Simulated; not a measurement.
# Ga2O3 (R-3c): H_i (bond centre, by O), q = 0, part 2 of 2

Aim: the structure, spin and electronic states of H_i (bond centre, by O) in Ga2O3 (R-3c) with charge 0. The model is a cell of 80 host atoms with 1 H put in.

Plane-wave PAW DFT, PBEsol; relaxation and single points of a defect supercell.

So far: Set-up; Relaxing the atoms, PBEsol.

### 3. Levels and charges at this geometry

Level of this step: plane-wave PAW DFT, PBEsol; single point of a neutral defect supercell on the structure relaxed with PBEsol; PAW set soft_1.

Defect states can disperse in a cell of this size, so the energy is taken again at a 2×2×2 shifted mesh, on the relaxed structure. This run also reports how far each state near the gap is spread, and the spin density at the nuclei.

The sampling is now a 2×2×2 shifted mesh.

q0_M1.point/input.yaml

```yaml
crystal:
  checkpoint: "../q0_M1.relax.run"
  host: checkpoint
basis:
  ecutwfc: 420
  xc_grid: 2
hamiltonian:
  xc: pbesol
  pseudopotentials: { kind: paw, paw: { folder: soft_1 }, xc_functional: pbe }
kpoints:
  mp_grid: { grid: [2, 2, 2], shift: [0.5, 0.5, 0.5] }
magnetization:
  spin_polarized: true
  initial_magnetization: 1
  spin_locking: { lock_magnetization: hard }
scf:
  occupations: { method: fermi_dirac, width: 0.01 }
  max_iter: 100
output:
  forces: true
  eigenvalues: true
  charged_corrections:
    epsilon: [4.48, 4.48, 4.34]
    static_epsilon: [13.08, 13.08, 18.82]
    defect_position: [0.526396, 0.352188, 0.450605]
  eigenstates: { localisation: true }
  populations: true
  efg: {}
checkpoint:
  read: "../q0_M1.relax.run"
  write: "../q0_M1.point.run"
  compress: false
  write_wavefunctions: false
  write_every: 100000
```

The run is started by

```sh
$ dft run input.yaml --threads 4 --pin off --max-ram 15073MiB --backend cpu --events-out ev --progress --plain --runs-dir out
```

Numbers of over 12 decimals in the logs are rounded to 6 here.

The program printed:

```text
[...]
crystal.checkpoint: the structure is that of <dir>, a `relax` run, at its step 15: its result, under pbesol at a charge of 0 e; 81 atoms read, 0 with a starting moment; crystal.structure_sha256 for this input is
[...]
Crystal: 81 atoms, lattice volume = 776.784 Å³
Basis set: ecut = 420 eV, 15215 PW (Γ), exchange–correlation on 144×144×144 points (8 copies of the dense FFT grid, shifted against one another)
Bands: 434, of which v1, the nominal top of the filled ones, is band 353 counted from 1 (352 counted from 0)
Symmetry: 1 space group operations
[...]
k-points: 4 of 8 (time reversal used)
[...]
Starting moments: Σ|m| = 1 μB on 81 of 81 sites; this step starts from the density that it was given
[...]
SCF iter   7: F=-146747.881950 eV  HF=-146747.881950 eV  |F-HF|=6.29e-9  |Δ(HF+E_count)|=   4.19e-9  Δρ=7.75e-7 (↑7.75e-7 ↓7.62e-7)  dr2=1.43e-8  dr2_m=1.89e-10  M=1.000 μB ∫|m|=1.115 μB  ethr=9.64e-12  ⟨swp⟩=3.0  Hψ=9144  notcnv=0
SCF 1 converged in 7 iterations: F = -146747.881950 eV  dr2 = 1.43e-8
[...]
SCF converged after 7 iterations
Stability checked in part: among states of this total moment the steps that led to this state did not find it unstable. No probe was made; neither looks for a lower state of another moment (fixed_total_moment; see scf.lower_state_search)
Magnetization: 1.0000 μB (353.0000 up, 352.0000 down)
Absolute magnetization: 1.0113 μB (∫|ρ↑−ρ↓|, with the PAW one-centre terms)
[...]
Per-site moments (μB) at R_I (Å): [(0.004443, 0.794925), (0.00513391, 0.788678), (0.0046489, 0.795007), [... 78 left out ...]
Free energy (F): -146747.881950 eV
[...]
Internal energy: -146747.881950 eV  (E = F + TS)
E sigma→0 (E₀):  -146747.881950 eV
Fermi energy:    12.632435 (↑ 13.432689, ↓ 10.505389) eV
[...]
--- Forces (eV/Å), atoms counted from 1 ---
  atom   1  Ga     0.00875283    -0.00657299     0.00075731
  atom   2  Ga     0.00494464    -0.00270002     0.00077048
  [... 12 atoms left out ...]
  atom  15  O     -0.02322824     0.02374080    -0.00456868
  [... 3 atoms left out ...]
  atom  19  O      0.00413493     0.00726205     0.00323804
  atom  20  O     -0.03894427     0.00896673    -0.00493004
  [... 8 atoms left out ...]
  atom  29  O      0.00926250     0.02350655     0.00390702
  [... 12 atoms left out ...]
  atom  42  Ga     0.00025075    -0.01668264     0.00670262
  [... 4 atoms left out ...]
  atom  47  O     -0.01757519    -0.01589334     0.00946661
  atom  48  O      0.00978685    -0.00269912    -0.02370419
  [... 4 atoms left out ...]
  atom  53  Ga    -0.00035638    -0.00319413     0.01194318
  [... 27 atoms left out ...]
  atom  81  H     -0.00414094    -0.00608838     0.01139179
  max |Σ_I F_I| component: 2.77e-6 eV/Å
--- PAW observables at the nuclei: V_zz in 10²¹ V/m², potentials from the cell's mean, atoms counted from 1 ---
  atom   1  Ga V_zz =    -1.621824   η = 0.5023   by run symmetry: allowed
            electrostatic potential = -4134.701114 V   contact ρ = 191121.966752 e/Å³   contact ρ_s (e/Å³): all electrons +1.442279, valence +1.422941
  [... 26 lines on atoms farther from the defect left out ...]
  atom  15  O  V_zz =    -5.631920   η = 0.4490   by run symmetry: allowed
[...]
atom  19  O  V_zz =    -4.284844   η = 0.5259   by run symmetry: allowed
[...]
atom  20  O  V_zz =    -5.161136   η = 0.7619   by run symmetry: allowed
[...]
atom  29  O  V_zz =    -5.457226   η = 0.5177   by run symmetry: allowed
[...]
atom  42  Ga V_zz =    -2.909363   η = 0.7706   by run symmetry: allowed
[...]
atom  47  O  V_zz =    -5.632979   η = 0.4593   by run symmetry: allowed
[...]
atom  48  O  V_zz =    +7.211669   η = 0.8436   by run symmetry: allowed
[...]
atom  53  Ga V_zz =    +5.365155   η = 0.3504   by run symmetry: allowed
[...]
atom  81  H  V_zz =    +2.613114   η = 0.1284   by run symmetry: allowed
[...]
--- Band table (eV; the first three rows and the last of 8) ---
[...]
[... further k-points left out ...]
--- Löwdin populations: 81 sites ---
  site symbol       q [e]    m [muB]
     0     Ga     11.9959     0.0141
     1     Ga     11.9854     0.0171
  [... 12 atoms left out ...]
    14      O      6.6460     0.0104
  [... 3 atoms left out ...]
    18      O      6.6412     0.0113
    19      O      6.6522     0.0101
  [... 8 atoms left out ...]
    28      O      6.6521     0.0098
  [... 12 atoms left out ...]
    41     Ga     11.9882     0.0158
  [... 4 atoms left out ...]
    46      O      6.6482     0.0099
    47      O      6.5852     0.0095
  [... 4 atoms left out ...]
    52     Ga     11.9862     0.0199
  [... 27 atoms left out ...]
    80      H      0.6311     0.0019
  spilling = 0.002478 (of n_electrons = 705.000000)
```

Run time: 4.9 min. Hardware: 4 threads of Arm Neoverse V1, shared host; peak memory 6.4 GiB.

The column dr2 measures how far the density is from self-consistency, as an energy; F and HF (Harris–Foulkes) agree once it is small.

Under PBEsol at a 2×2×2 shifted mesh the largest force component on this structure is 0.04 eV/Å.

States next to the filling edge at the first k-point, on the run's own zero (eigenstates.tsv). The participation number counts the atoms that a state is spread over, of 81; bands count from 0.

```tsv
spin	band	energy (eV)	occupation	participation	largest share on	share
down	346	8.766	1.00	38.4	O78	0.07
down	347	8.773	1.00	35.0	O15	0.07
down	348	8.791	1.00	35.7	O17	0.08
down	349	8.809	1.00	31.6	O18	0.08
down	350	8.816	1.00	30.0	O28	0.08
down	351	8.825	1.00	33.9	O35	0.07
down	352	12.110	0.00	80.1	Ga54	0.02
down	353	13.937	0.00	79.6	Ga54	0.02
down	354	14.990	0.00	57.0	Ga53	0.06
down	355	15.030	0.00	66.4	Ga11	0.04
down	356	15.083	0.00	69.8	Ga41	0.03
up	347	8.757	1.00	34.7	O15	0.07
up	348	8.775	1.00	35.6	O17	0.08
up	349	8.794	1.00	31.6	O18	0.08
up	350	8.801	1.00	30.0	O28	0.08
up	351	8.810	1.00	33.9	O35	0.07
up	352	12.081	1.00	80.1	Ga54	0.02
up	353	13.910	0.00	79.5	Ga54	0.02
up	354	14.963	0.00	55.8	Ga53	0.06
up	355	15.004	0.00	65.8	Ga11	0.05
up	356	15.058	0.00	69.5	Ga41	0.03
up	357	15.198	0.00	51.2	Ga54	0.06
```

Valence electrons by atom (Löwdin), nearest atoms first, with the excess over far atoms of the same element, which can also hold differences between inequivalent host sites (the log counts sites from 0):

```tsv
atom	distance from the centre (Å)	electrons	excess
O48	0.84	6.585	-0.060
Ga1	1.15	11.996	0.008
H81	1.31	0.631	-
O15	2.23	6.646	0.000
O20	2.33	6.652	0.007
O47	2.34	6.648	0.003
O29	2.37	6.652	0.006
Ga53	2.41	11.986	-0.002
```

The atoms' spheres hold 0.57 of the 1 μB, none over 0.01 μB.

Contact couplings A = (2/3) μ0 ge μB gN μN ρs / (2S h), for each element's most abundant magnetic isotope:

```tsv
atom	isotope	distance from the centre (Å)	contact spin density (e/Å³)	A (MHz)
Ga54	69Ga	3.00	2.13	339.5
Ga53	69Ga	2.41	2.06	327.8
Ga11	69Ga	5.03	1.82	290.5
Ga12	69Ga	3.16	1.75	278.6
Ga44	69Ga	3.45	1.75	278.3
Ga72	69Ga	5.20	1.72	273.8
Ga2	69Ga	3.45	1.72	273.5
Ga41	69Ga	4.65	1.69	269.0
Ga73	69Ga	3.61	1.67	265.9
Ga31	69Ga	4.60	1.66	264.1
```

### 4. Results

```yaml
charge: 0
total_moment: 1.00 μB, locked in the input
energy_gained_in_the_first_finished_relaxation_of_this_state_as_set_up: 10.23 eV, from the start as set up
largest_displacement_from_the_places_given_at_the_start: 1.31 Å
neighbours_of_h81: O 1.01, O 1.71, Ga 2.09, Ga 2.21, O 2.30, Ga 2.40 Å
states_at_the_filling_edge: highest filled above lowest empty
```

At charge 0 the cell relaxes by 10.23 eV from its start (a figure that depends in part on that start) in its first finished relaxation; after the last one (PBEsol) atoms stand up to 1.31 Å from the places given at the start. The energy fell by 10.228 eV from the randomly displaced start; against the sites as typed, H81 ends farthest off, by 1.31 Å, once the mean shift is taken out. H81 ends 1.31 Å from where it was put, so the defect's name tells the start alone. Under PBEsol at a 2×2×2 shifted mesh, the highest filled level lies above the lowest empty one, over k-points or spin channels, under a smearing of 0.01 eV. Under PBEsol the spin or a carrier reads as spread out; as far as it is, those hyperfine couplings shrink as the cell grows and aren't those of a centre alone. Limits: PBEsol makes the gap too small and tends to spread out bound carriers.

[Logs are printed without paths, hosts, clocks, repeated set-up lines and the standing remarks that a program may print on its own settings, such as how far it seeks lower states.]

[Hosts, paths, dates, database ids (printed as entryN), source tags and the programs' standing remarks are cut or masked in the printed files.]

[A defect's name tells the site on which it was built; relaxed atoms can leave that site.]

[For some hosts the program warned that the k-mesh of the response run may be too coarse for force constants and the static dielectric constant; such warnings are not shown here.]
